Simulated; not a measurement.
# The vacancy V_Cl in ThCl4 (I4_1/amd) at charge −1

Wanted: the geometry of V_Cl at charge −1 in ThCl4 (I4_1/amd), and the states that it brings. We take a cell of 80 host atoms with 1 Cl taken out.

Calculated with an electronic-structure code; plane-wave PAW DFT, PBEsol; relaxation and single points of a defect supercell at fixed charge in a uniform background.

## Step 1: The structure

The cell holds 79 atoms: 16 Th and 63 Cl. Its edges and angles: a = 14.105 Å, b = 14.105 Å, c = 14.105 Å, α = 106.4°, β = 106.4°, γ = 115.8°. It derives from ThCl4 (space group I4_1/amd). Nearest the centre at fractional (0.621, 0.463, 0.657): Th71 at 2.71 Å, Th70 at 2.89 Å, Cl58 at 3.13 Å, Cl75 at 3.16 Å, Cl54 at 3.46 Å, Cl57 at 3.46 Å, Cl10 at 3.61 Å, Cl14 at 3.61 Å. The cell carries charge −1.

Structure file:

```xyz
79
Lattice="-8.4479 8.4479 7.4973 8.4479 -8.4479 7.4973 8.4479 8.4479 -7.4973" Properties=species:S:1:pos:R:3 pbc="T T T"
Th    0.0000    4.2239    1.8743
Th    0.0000    0.0000    0.0000
Cl    4.2239   -1.5671    3.2005
Cl    1.5671    0.0000    5.0748
Cl    2.6568    0.0000    0.5482
Cl    0.0000    1.5671    2.4225
Cl    4.2239    2.6568   -1.3261
Cl    5.7911    0.0000    0.5482
Cl    4.2239    1.5671    3.2005
Cl    2.6568    4.2239    1.3261
Th    4.2239    8.4479   -1.8743
Th    4.2239    4.2239   -3.7487
Cl    8.4479    2.6568   -0.5482
Cl    5.7911    4.2239    1.3261
Cl    6.8807    4.2239   -3.2005
Cl    4.2239    5.7911   -1.3261
Cl    8.4479    6.8807   -5.0748
Cl   10.0150    4.2239   -3.2005
Cl    8.4479    5.7911   -0.5482
Cl    6.8807    8.4479   -2.4225
Th    4.2239    0.0000    5.6230
Th    4.2239   -4.2239    3.7487
Cl    8.4479   -5.7911    6.9491
Cl    5.7911   -4.2239    8.8235
Cl    6.8807   -4.2239    4.2969
Cl    4.2239   -2.6568    6.1712
Cl    8.4479   -1.5671    2.4225
Cl   10.0150   -4.2239    4.2969
Cl    8.4479   -2.6568    6.9491
Cl    6.8807    0.0000    5.0748
Th    8.4479    4.2239    1.8743
Th    8.4479    0.0000    0.0000
Cl   12.6718   -1.5671    3.2005
Cl   10.0150    0.0000    5.0748
Cl   11.1046    0.0000    0.5482
Cl    8.4479    1.5671    2.4225
Cl   12.6718    2.6568   -1.3261
Cl   14.2389    0.0000    0.5482
Cl   12.6718    1.5671    3.2005
Cl   11.1046    4.2239    1.3261
Th   -4.2239    8.4479    5.6230
Th   -4.2239    4.2239    3.7487
Cl    0.0000    2.6568    6.9491
Cl   -2.6568    4.2239    8.8235
Cl   -1.5671    4.2239    4.2969
Cl   -4.2239    5.7911    6.1712
Cl    0.0000    6.8807    2.4225
Cl    1.5671    4.2239    4.2969
Cl    0.0000    5.7911    6.9491
Cl   -1.5671    8.4479    5.0748
Th    0.0000   12.6718    1.8743
Th    0.0000    8.4479    0.0000
Cl    1.5671    8.4479    5.0748
Cl    2.6568    8.4479    0.5482
Cl    0.0000   10.0150    2.4225
Cl    4.2239   11.1046   -1.3261
Cl    5.7911    8.4479    0.5482
Cl    4.2239   10.0150    3.2005
Cl    2.6568   12.6718    1.3261
Th    0.0000    4.2239    9.3717
Th    0.0000    0.0000    7.4973
Cl    4.2239   -1.5671   10.6978
Cl    1.5671    0.0000   12.5721
Cl    2.6568    0.0000    8.0455
Cl    0.0000    1.5671    9.9199
Cl    4.2239    2.6568    6.1712
Cl    5.7911    0.0000    8.0455
Cl    4.2239    1.5671   10.6978
Cl    2.6568    4.2239    8.8235
Th    4.2239    8.4479    5.6230
Th    4.2239    4.2239    3.7487
Cl    8.4479    2.6568    6.9491
Cl    5.7911    4.2239    8.8235
Cl    6.8807    4.2239    4.2969
Cl    4.2239    5.7911    6.1712
Cl    8.4479    6.8807    2.4225
Cl   10.0150    4.2239    4.2969
Cl    8.4479    5.7911    6.9491
Cl    6.8807    8.4479    5.0748
```

The host's dielectric constants go in as inputs: (4.05, 4.05, 3.65) for the electrons alone, (11.69, 11.69, 6.61) with the ions, from a response run on this crystal (DFPT, PBEsol) at that run's own cell.

The cell's shortest repeat is 14.1 Å.

## Step 2: Relaxation, PBEsol

Random displacements of about 0.05 Å break the site symmetry at the start, so that the relaxation can reach a distorted minimum if there is one. Forces are taken at the zone centre alone. The cell holds 1 electron more than the neutral one, with a uniform background that keeps it neutral on the whole.

qm1.relax/input.yaml

```yaml
crystal:
  lattice:
    - [-4.22392626, 4.22392626, 3.74866518]
    - [4.22392626, -4.22392626, 3.74866518]
    - [4.22392626, 4.22392626, -3.74866518]
  atoms:
    - { symbol: Th, position: [0.75, 0.25, 0.5] }
    - { symbol: Th, position: [0.0, 0.0, 0.0] }
    - { symbol: Cl, position: [0.241373, 0.92688, 0.314493] }
    - { symbol: Cl, position: [0.67688, 0.862387, 0.185507] }
    - { symbol: Cl, position: [0.07312, 0.387613, 0.314493] }
    - { symbol: Cl, position: [0.508627, 0.32312, 0.185507] }
    - { symbol: Cl, position: [0.137613, 0.32312, 0.814493] }
    - { symbol: Cl, position: [0.07312, 0.758627, 0.685507] }
    - { symbol: Cl, position: [0.612387, 0.92688, 0.685507] }
    - { symbol: Cl, position: [0.67688, 0.491373, 0.814493] }
  supercell: [2, 2, 2]
  defects: [{ vacancy: 52 }]
total_charge: -1
basis:
  ecutwfc: 420
  xc_grid: 2
hamiltonian:
  xc: pbesol
  pseudopotentials: { kind: paw, paw: { folder: soft_1 }, xc_functional: pbe }
kpoints:
  mp_grid: { grid: [1, 1, 1] }
scf:
  occupations: { method: fixed }
  max_iter: 80
output:
  forces: true
  charged_corrections:
    epsilon: [4.05, 4.05, 3.65]
    static_epsilon: [11.69, 11.69, 6.61]
    defect_position: [0.620686, 0.46344, 0.657247]
relax:
  f_tol: 0.02
  max_steps: 60
  random_displacement: { amplitude: 0.05, seed: 6107 }
checkpoint:
  write: "../qm1.relax.run"
  compress: false
  write_wavefunctions: true
  write_every: 100000
```

Launch:

```console
$ dft run input.yaml --threads 4 --pin off --max-ram 17899MiB --backend cpu --events-out ev --progress --plain --runs-dir out
```

Numbers of over 12 decimals in the logs are rounded to 6 here.

What it wrote:

```text
[... repeated set-up lines and file paths are left out, and long positions are rounded to six places ...]
Engine: dft, aarch64-unknown-linux-gnu
Pseudopotentials: kind: paw
Pseudopotential: Th, paw, valence charge 12, recommended cutoff 420 eV (normal), soft_1/Th.paw
Pseudopotential: Cl, paw, valence charge 7, recommended cutoff 420 eV (normal), soft_1/Cl.paw
Functional definition: PBEsol
  exchange = pbesol_x
  correlation = pbesol_c
Crystal: 79 atoms, lattice volume = 2140.224 Å³
Basis set: ecut = 420 eV, 41909 PW (Γ), exchange–correlation on 192×192×192 points (8 copies of the dense FFT grid, shifted against one another)
Bands: 396, of which v1, the nominal top of the filled ones, is band 317 counted from 1 (316 counted from 0)
Symmetry: 1 space group operations
k-points: 1
Non-local potential: Th, projectors of the file, l = 0: 3, l = 1: 2, l = 2: 2, l = 3: 3
Non-local potential: Cl, projectors of the file, l = 0: 2, l = 1: 2, l = 2: 1
PAW form: soft (Blöchl's): semilocal exchange-correlation on the pseudo side does not see the compensation charge
PAW frozen core: Th, regenerated for the run's functional, and the local potential with it (the file was generated under x = pbe(κ = 0.804, μ = 0.219515), c = pbe(β = 0.066725))
PAW frozen core: Cl, regenerated for the run's functional, and the local potential with it (the file was generated under x = pbe(κ = 0.804, μ = 0.219515), c = pbe(β = 0.066725))
PAW one-centre angular grid: Th, 590 points (default); XC on 64 Gauss nodes
PAW one-centre angular grid: Cl, 110 points (default); XC on 64 Gauss nodes
Initial density: superposition of atomic densities (chi_scale 0.1, normalization cell, long waves kept (reshape's long-wave potential 0.12 eV rms))
Initial wavefunctions: pseudopotential atomic-orbital guess
Functional: x = pbesol(κ = 0.804, μ = 0.123457), c = pbesol(β = 0.046)
SCF iter   1: F=—  HF=-276034.234940 eV  |F-HF|=—  |Δ(HF+E_count)|=         —  Δρ=7.91e-2  dr2=4.32e2  ethr=3.10e-3  ⟨swp⟩=3.0  Hψ=1256  notcnv=0  defer=77
preconditioner: auto → Resta (q_TF=auto, 2.228 Å⁻¹)  ε∞=6.9  [insulator: Δε(μ)=0.018 eV  Ē_g=8.099 eV  n_scr=364 (ndim 8)  ℏωp=19.6 eV  f_vac=0.018  ε∞_Penn≈6.9]
SCF iter   2: F=—  HF=-275984.863849 eV  |F-HF|=—  |Δ(HF+E_count)|=    4.94e1  Δρ=2.72e-2  dr2=2.39e1  ethr=3.10e-3  ⟨swp⟩=10.0  Hψ=1740  notcnv=0  defer=50
SCF iter   3: F=—  HF=-275979.465621 eV  |F-HF|=—  |Δ(HF+E_count)|=    5.40e0  Δρ=1.43e-2  dr2=6.51e0  ethr=3.10e-3  ⟨swp⟩=3.0  Hψ=802  notcnv=0  defer=77
SCF iter   4: F=—  HF=-275978.401311 eV  |F-HF|=—  |Δ(HF+E_count)|=    1.06e0  Δρ=1.76e-2  dr2=1.99e1  ethr=1.03e-3  ⟨swp⟩=7.0  Hψ=900  notcnv=0  defer=62  recentre
SCF iter   5: F=—  HF=-275978.294689 eV  |F-HF|=—  |Δ(HF+E_count)|=   1.07e-1  Δρ=8.74e-3  dr2=4.69e0  ethr=1.03e-3  ⟨swp⟩=3.0  Hψ=798  notcnv=0  defer=72
SCF iter   6: F=—  HF=-275978.213218 eV  |F-HF|=—  |Δ(HF+E_count)|=   8.15e-2  Δρ=1.25e-2  dr2=1.21e1  ethr=7.40e-4  ⟨swp⟩=3.0  Hψ=490  notcnv=0  defer=68  recentre
SCF iter   7: F=—  HF=-275977.978746 eV  |F-HF|=—  |Δ(HF+E_count)|=   2.34e-1  Δρ=3.74e-3  dr2=8.62e-1  ethr=7.40e-4  ⟨swp⟩=4.0  Hψ=884  notcnv=0  defer=76
SCF iter   8: F=—  HF=-275977.937173 eV  |F-HF|=—  |Δ(HF+E_count)|=   4.16e-2  Δρ=2.77e-3  dr2=4.97e-1  ethr=1.36e-4  ⟨swp⟩=5.0  Hψ=510  notcnv=0  defer=66
SCF iter   9: F=—  HF=-275977.921267 eV  |F-HF|=—  |Δ(HF+E_count)|=   1.59e-2  Δρ=2.15e-3  dr2=3.25e-1  ethr=7.84e-5  ⟨swp⟩=5.0  Hψ=573  notcnv=0  defer=64
SCF iter  10: F=—  HF=-275977.909038 eV  |F-HF|=—  |Δ(HF+E_count)|=   1.22e-2  Δρ=1.66e-3  dr2=1.87e-1  ethr=5.13e-5  ⟨swp⟩=5.0  Hψ=469  notcnv=0  defer=77
SCF iter  11: F=—  HF=-275977.896092 eV  |F-HF|=—  |Δ(HF+E_count)|=   1.29e-2  Δρ=8.89e-4  dr2=3.53e-2  ethr=2.95e-5  ⟨swp⟩=5.0  Hψ=368  notcnv=0  defer=77
SCF iter  12: F=—  HF=-275977.912755 eV  |F-HF|=—  |Δ(HF+E_count)|=   1.67e-2  Δρ=1.06e-2  dr2=9.22e0  ethr=5.57e-6  ⟨swp⟩=9.0  Hψ=701  notcnv=0  defer=77  recentre
SCF iter  13: F=—  HF=-275977.895404 eV  |F-HF|=—  |Δ(HF+E_count)|=   1.74e-2  Δρ=9.05e-4  dr2=6.32e-2  ethr=5.57e-6  ⟨swp⟩=7.0  Hψ=825  notcnv=0  defer=77
SCF iter  14: F=—  HF=-275977.892209 eV  |F-HF|=—  |Δ(HF+E_count)|=   3.20e-3  Δρ=4.76e-4  dr2=1.70e-2  ethr=5.57e-6  ⟨swp⟩=7.0  Hψ=374  notcnv=0  defer=77
SCF iter  15: F=—  HF=-275977.891792 eV  |F-HF|=—  |Δ(HF+E_count)|=   4.16e-4  Δρ=3.11e-4  dr2=7.13e-3  ethr=2.68e-6  ⟨swp⟩=4.0  Hψ=366  notcnv=0  defer=77
SCF iter  16: F=—  HF=-275977.891325 eV  |F-HF|=—  |Δ(HF+E_count)|=   4.67e-4  Δρ=2.43e-4  dr2=3.46e-3  ethr=1.12e-6  ⟨swp⟩=2.0  Hψ=399  notcnv=0  defer=77
SCF iter  17: F=—  HF=-275977.891414 eV  |F-HF|=—  |Δ(HF+E_count)|=   8.84e-5  Δρ=2.87e-4  dr2=7.77e-3  ethr=5.45e-7  ⟨swp⟩=2.0  Hψ=359  notcnv=0  defer=77
SCF iter  18: F=—  HF=-275977.891290 eV  |F-HF|=—  |Δ(HF+E_count)|=   1.24e-4  Δρ=2.35e-4  dr2=4.45e-3  ethr=5.45e-7  ⟨swp⟩=2.0  Hψ=357  notcnv=0  defer=77
SCF iter  19: F=—  HF=-275977.891206 eV  |F-HF|=—  |Δ(HF+E_count)|=   8.40e-5  Δρ=2.18e-4  dr2=4.05e-3  ethr=5.45e-7  ⟨swp⟩=1.0  Hψ=356  notcnv=0  defer=77
SCF iter  20: F=—  HF=-275977.890900 eV  |F-HF|=—  |Δ(HF+E_count)|=   3.06e-4  Δρ=1.31e-4  dr2=6.97e-4  ethr=5.45e-7  ⟨swp⟩=4.0  Hψ=363  notcnv=0  defer=77
SCF iter  21: F=—  HF=-275977.890877 eV  |F-HF|=—  |Δ(HF+E_count)|=   2.24e-5  Δρ=1.37e-4  dr2=1.48e-3  ethr=1.10e-7  ⟨swp⟩=4.0  Hψ=677  notcnv=0  defer=77
SCF iter  22: F=—  HF=-275977.890840 eV  |F-HF|=—  |Δ(HF+E_count)|=   3.73e-5  Δρ=9.14e-5  dr2=8.20e-4  ethr=1.10e-7  ⟨swp⟩=2.0  Hψ=397  notcnv=0  defer=77
SCF iter  23: F=—  HF=-275977.890817 eV  |F-HF|=—  |Δ(HF+E_count)|=   2.27e-5  Δρ=2.95e-5  dr2=6.99e-5  ethr=1.10e-7  ⟨swp⟩=2.0  Hψ=357  notcnv=0  defer=77
SCF iter  24: F=-275977.890809 eV  HF=-275977.890814 eV  |F-HF|=5.20e-6  |Δ(HF+E_count)|=   3.18e-6  Δρ=1.26e-5  dr2=7.13e-6  ethr=1.58e-9  ⟨swp⟩=8.0  Hψ=1271  notcnv=0
SCF 1 converged in 24 iterations: F = -275977.890809 eV  dr2 = 7.13e-6
  greatest PAW one-centre occupation: 0.980 electrons in one spin orbital (limit 2), on the Th atom at site 11 (counted from 0), in its partial waves of l = 0
relax step   1: F+E_penalty+E_count = -275977.89080905 eV  Δ(F+E_penalty+E_count) = +0.000e0 eV  max|allowed force component| = 8.671e-1 eV/Å  Δτ_max = 0.0000 Å  (24 SCF iters, dr2 threshold 1.00e-5 eV, accepted)
[... the SCF cycles and remarks between the steps are left out from here to the last step ...]
relax step   2: F+E_penalty+E_count = -275978.31058959 eV  Δ(F+E_penalty+E_count) = -4.198e-1 eV  max|allowed force component| = 6.359e-1 eV/Å  Δτ_max = 0.1974 Å  (15 SCF iters, dr2 threshold 4.70e-5 eV, accepted)
[...]
iter 1 solved again at ethr=9.90e-4 eV; its pass at ethr=3.10e-3 eV (dr2=6.27e0 eV) is discarded
SCF iter   1: F=—  HF=-275978.620845 eV  |F-HF|=—  |Δ(HF+E_count)|=         —  Δρ=8.79e-3  dr2=6.26e0  ethr=9.90e-4  ⟨swp⟩=1.0  Hψ=964  notcnv=0  defer=38
SCF iter   2: F=—  HF=-275979.561180 eV  |F-HF|=—  |Δ(HF+E_count)|=   9.40e-1  Δρ=9.40e-3  dr2=6.86e0  ethr=9.87e-4  ⟨swp⟩=5.0  Hψ=1184  notcnv=0  defer=78
SCF iter   3: F=—  HF=-275978.871109 eV  |F-HF|=—  |Δ(HF+E_count)|=   6.90e-1  Δρ=4.37e-3  dr2=1.25e0  ethr=9.87e-4  ⟨swp⟩=4.0  Hψ=540  notcnv=0  defer=77
SCF iter   4: F=—  HF=-275978.772076 eV  |F-HF|=—  |Δ(HF+E_count)|=   9.90e-2  Δρ=3.24e-3  dr2=9.48e-1  ethr=1.97e-4  ⟨swp⟩=6.0  Hψ=502  notcnv=0  defer=75
SCF iter   5: F=—  HF=-275978.687532 eV  |F-HF|=—  |Δ(HF+E_count)|=   8.45e-2  Δρ=2.27e-3  dr2=3.78e-1  ethr=1.50e-4  ⟨swp⟩=5.0  Hψ=377  notcnv=0  defer=75
SCF iter   6: F=—  HF=-275978.649537 eV  |F-HF|=—  |Δ(HF+E_count)|=   3.80e-2  Δρ=1.67e-3  dr2=2.07e-1  ethr=5.96e-5  ⟨swp⟩=6.0  Hψ=382  notcnv=0  defer=76
SCF iter   7: F=—  HF=-275978.632006 eV  |F-HF|=—  |Δ(HF+E_count)|=   1.75e-2  Δρ=1.29e-3  dr2=1.22e-1  ethr=3.26e-5  ⟨swp⟩=5.0  Hψ=481  notcnv=0  defer=76
SCF iter   8: F=—  HF=-275978.623778 eV  |F-HF|=—  |Δ(HF+E_count)|=   8.23e-3  Δρ=1.05e-3  dr2=8.47e-2  ethr=1.93e-5  ⟨swp⟩=5.0  Hψ=369  notcnv=0  defer=77
SCF iter   9: F=—  HF=-275978.618362 eV  |F-HF|=—  |Δ(HF+E_count)|=   5.42e-3  Δρ=8.57e-4  dr2=5.65e-2  ethr=1.34e-5  ⟨swp⟩=5.0  Hψ=368  notcnv=0  defer=78
SCF iter  10: F=—  HF=-275978.611130 eV  |F-HF|=—  |Δ(HF+E_count)|=   7.23e-3  Δρ=5.08e-4  dr2=1.34e-2  ethr=8.92e-6  ⟨swp⟩=8.0  Hψ=382  notcnv=0  defer=77
SCF iter  11: F=—  HF=-275978.609211 eV  |F-HF|=—  |Δ(HF+E_count)|=   1.92e-3  Δρ=5.59e-4  dr2=1.51e-2  ethr=2.11e-6  ⟨swp⟩=9.0  Hψ=822  notcnv=0  defer=77
SCF iter  12: F=—  HF=-275978.610821 eV  |F-HF|=—  |Δ(HF+E_count)|=   1.61e-3  Δρ=6.88e-4  dr2=3.17e-2  ethr=2.11e-6  ⟨swp⟩=5.0  Hψ=686  notcnv=0  defer=79
SCF iter  13: F=—  HF=-275978.609270 eV  |F-HF|=—  |Δ(HF+E_count)|=   1.55e-3  Δρ=4.04e-4  dr2=1.06e-2  ethr=2.11e-6  ⟨swp⟩=5.0  Hψ=365  notcnv=0  defer=77
SCF iter  14: F=—  HF=-275978.608767 eV  |F-HF|=—  |Δ(HF+E_count)|=   5.04e-4  Δρ=2.27e-4  dr2=3.27e-3  ethr=1.67e-6  ⟨swp⟩=2.0  Hψ=361  notcnv=0  defer=77
SCF iter  15: F=—  HF=-275978.608568 eV  |F-HF|=—  |Δ(HF+E_count)|=   1.99e-4  Δρ=8.37e-5  dr2=5.11e-4  ethr=5.16e-7  ⟨swp⟩=4.0  Hψ=363  notcnv=0  defer=77
SCF iter  16: F=—  HF=-275978.608576 eV  |F-HF|=—  |Δ(HF+E_count)|=   8.02e-6  Δρ=7.34e-5  dr2=3.05e-4  ethr=8.06e-8  ⟨swp⟩=5.0  Hψ=362  notcnv=0  defer=77
SCF iter  17: F=—  HF=-275978.608561 eV  |F-HF|=—  |Δ(HF+E_count)|=   1.50e-5  Δρ=3.25e-5  dr2=4.38e-5  ethr=4.82e-8  ⟨swp⟩=2.0  Hψ=359  notcnv=0  defer=77
SCF iter  18: F=—  HF=-275978.608307 eV  |F-HF|=—  |Δ(HF+E_count)|=   2.54e-4  Δρ=2.11e-5  dr2=2.87e-5  ethr=6.90e-9  ⟨swp⟩=4.0  Hψ=757  notcnv=0  defer=75
SCF iter  19: F=—  HF=-275978.608306 eV  |F-HF|=—  |Δ(HF+E_count)|=   4.74e-7  Δρ=1.35e-5  dr2=9.42e-6  ethr=4.52e-9  ⟨swp⟩=2.0  Hψ=359  notcnv=0  defer=75
SCF iter  20: F=—  HF=-275978.608306 eV  |F-HF|=—  |Δ(HF+E_count)|=   1.80e-7  Δρ=8.67e-6  dr2=4.88e-6  ethr=1.49e-9  ⟨swp⟩=4.0  Hψ=361  notcnv=0  defer=75
SCF iter  21: F=—  HF=-275978.608306 eV  |F-HF|=—  |Δ(HF+E_count)|=   3.86e-8  Δρ=9.94e-6  dr2=5.10e-6  ethr=7.69e-10  ⟨swp⟩=2.0  Hψ=359  notcnv=0  defer=75
SCF iter  22: F=-275978.608306 eV  HF=-275978.608306 eV  |F-HF|=9.55e-9  |Δ(HF+E_count)|=   1.85e-7  Δρ=1.24e-6  dr2=5.76e-8  ethr=1.58e-11  ⟨swp⟩=12.0  Hψ=1402  notcnv=0
SCF 8 converged in 22 iterations: F = -275978.608306 eV  dr2 = 5.76e-8
relax step   8: F+E_penalty+E_count = -275978.60830581 eV  Δ(F+E_penalty+E_count) = -3.402e-4 eV  max|allowed force component| = 8.469e-3 eV/Å  Δτ_max = 0.0149 Å  (22 SCF iters, accepted)
NSCF: frozen V_eff on 1 k-points
the band table was solved once a step of the walk had ended and its energy, with any forces and stress, was formed, with the checks that follow a solve (1923 applications of the Hamiltonian). They found nothing against the state; [...]
SCF converged after 22 iterations
Free energy (F): -275978.608306 eV
Harris-Foulkes:  -275978.608306 eV  (|F-HF|=9.55e-9)
Internal energy: -275978.608306 eV  (E = F + TS)
E sigma→0 (E₀):  -275978.608306 eV
Fermi energy:    7.914789 eV
--- Per-component energies (eV) ---
  E_band       = -2499.576138
  E_kinetic    = 13184.527231
  E_local      = -24800.872190  (includes V_loc(G=0)·N_el)
  E_nonlocal   = 4428.859605
  E_hartree    = 7925.612370
  E_xc         = -16199.192685
  E_vxc        = -10171.183627  (∫ρ·V_xc dr)
  E_paw        = -227201.104041  (= ΣΔE_a)
  E_vpaw       = -992.140644  (= ΣTr[D̂ρ^β])
  E_aug_tail   = 0.006943  (compensation charges beyond the density's cutoff)
  E_ewald      = -33323.580476
  E_core_change = 7.134937  (= ΣΔE_core)
  E_smearing   = -0.000000  (= −TS)
  E_closure    = 0.000000  (closes the sum)
  E_deformation_potential = -12.131679  (in the stress; not in F)
  Σ components = -275978.608306   (vs F -275978.608306, Δ=0.00e0)
--- Forces (eV/Å), atoms counted from 1 ---
  atom   1  Th    -0.00073306     0.00029476     0.00062434
  atom   2  Th     0.00364993     0.00050061    -0.00137924
  [... 7 atoms left out ...]
  atom  10  Cl    -0.00010407    -0.00209478    -0.00068177
  [... 3 atoms left out ...]
  atom  14  Cl    -0.00031602    -0.00167885    -0.00062630
  [... 38 atoms left out ...]
  atom  53  Cl    -0.00043540     0.00064819    -0.00060634
  atom  54  Cl    -0.00189099     0.00082261     0.00067044
  [... 2 atoms left out ...]
  atom  57  Cl     0.00046173     0.00086005    -0.00030741
  atom  58  Cl     0.00064548    -0.00007767    -0.00155238
  [... 11 atoms left out ...]
  atom  70  Th    -0.00051235    -0.00148548     0.00846919
  atom  71  Th    -0.00155299    -0.00395066    -0.00490303
  [... 3 atoms left out ...]
  atom  75  Cl     0.00000334     0.00258097    -0.00026826
  [... 3 atoms left out ...]
  atom  79  Cl     0.00094601     0.00105727     0.00044337
  max |Σ_I F_I| component: 2.14e-5 eV/Å
--- Charged-cell corrections in eV (Makov–Payne, q = -1.000 e, ε = [11.690, 11.690, 6.610]) ---
  F (periodic)     = -275978.608306  (uncorrected; the corrections below are reported, never added to it)
  E_corr1          = +0.166913  (monopole, q²α_M/2ε̄L, of the cell on which ε is isotropic)
  F Makov-Payne    = -275978.441393  (F + E_corr1; no measured alignment; for a localised charge, not one spread in a band: unchecked)
  no potential alignment in this run, which stands beside a crystal: run the host's input off dft write-host-input, and read the two finished runs by dft place-levels (neither reads a slab, a wire or a sheet, whose cell leaves a vacuum)
--- Band table (eV) ---
  k-point 0: bands = ["-33.9216", "-33.8833", "-33.8811", "-33.8416", [... 388 left out ...] "8.4345", "8.4421", "8.4445", "8.4458"]
--- Relaxed structure (8 steps of the walk, 8 accepted, 0 SCFs on fresh bases) ---
  F+E_penalty+E_count = -275978.60830581 eV   max|allowed force component| = 8.469e-3 eV/Å
  atoms:
    - { symbol: Th, position: [0.375567, 0.125328, 0.249728] }
    - { symbol: Th, position: [-4.83616100764527e-5, -5.1470509627396456e-5, -0.000691] }
    [... 7 atoms left out ...]
    - { symbol: Cl, position: [0.350462, 0.244530, 0.419989] }
    [... 3 atoms left out ...]
    - { symbol: Cl, position: [0.351690, 0.430280, 0.606594] }
    [... 38 atoms left out ...]
    - { symbol: Cl, position: [0.839299, 0.433443, 0.592650] }
    - { symbol: Cl, position: [0.531933, 0.197815, 0.648360] }
    [... 2 atoms left out ...]
    - { symbol: Cl, position: [0.532123, 0.383217, 0.833975] }
    - { symbol: Cl, position: [0.804242, 0.467141, 0.836342] }
    [... 11 atoms left out ...]
    - { symbol: Th, position: [0.889294, 0.632528, 0.756389] }
    - { symbol: Th, position: [0.494043, 0.494791, 0.498881] }
    [... 3 atoms left out ...]
    - { symbol: Cl, position: [0.741443, 0.644756, 0.596971] }
    [... 3 atoms left out ...]
    - { symbol: Cl, position: [0.839404, 0.746149, 0.905635] }
```

Run time: 3.7 min. Hardware: 4 threads of Arm Neoverse V2, shared host; peak memory 2.7 GiB; 14 min of CPU time.

The steps of the relaxation:

```tsv
step	energy less that of the first step (eV)	largest force component (eV/Å)
1	0.0000	0.8671
2	-0.4198	0.6359
3	-0.6918	0.1542
4	-0.7068	0.1694
5	-0.7131	0.0808
6	-0.7167	0.0284
7	-0.7172	0.0164
8	-0.7175	0.0085
```

The atoms that moved most (Å, from the sites as typed, ahead of the random displacement, the mean shift of all atoms taken out):

```tsv
atom	dx	dy	dz	length
Cl75	0.005	0.072	-0.259	0.269
Cl14	0.000	0.240	-0.016	0.240
Cl10	-0.001	0.222	-0.019	0.223
Th70	0.000	0.114	0.111	0.159
Cl54	0.001	-0.145	0.057	0.156
Cl57	-0.001	-0.141	0.057	0.153
Cl58	-0.003	-0.099	0.057	0.114
Cl37	0.005	0.100	0.029	0.104
```

The largest force component ends at 0.0085 eV/Å, within the tolerance of 0.02 eV/Å. The energy fell by 0.72 eV, counted from the randomly displaced start.

Neighbours of the ideal centre at the end:

```tsv
atom	distance (Å)
Th71	2.714
Cl75	2.902
Cl58	3.033
Th70	3.043
Cl57	3.343
Cl54	3.345
Cl14	3.444
Cl10	3.461
```

(Part 1 of 2 ends here.)

[Logs are printed without paths, hosts, clocks, repeated set-up lines and the standing remarks that a program may print on its own settings, such as how far it seeks lower states.]

[Hosts, paths, dates, database ids (printed as entryN), source tags and the programs' standing remarks are cut or masked in the printed files.]

[A defect's name tells the site on which it was built; relaxed atoms can leave that site.]

[For some hosts the program warned that the k-mesh of the response run may be too coarse for force constants and the static dielectric constant; such warnings are not shown here.]
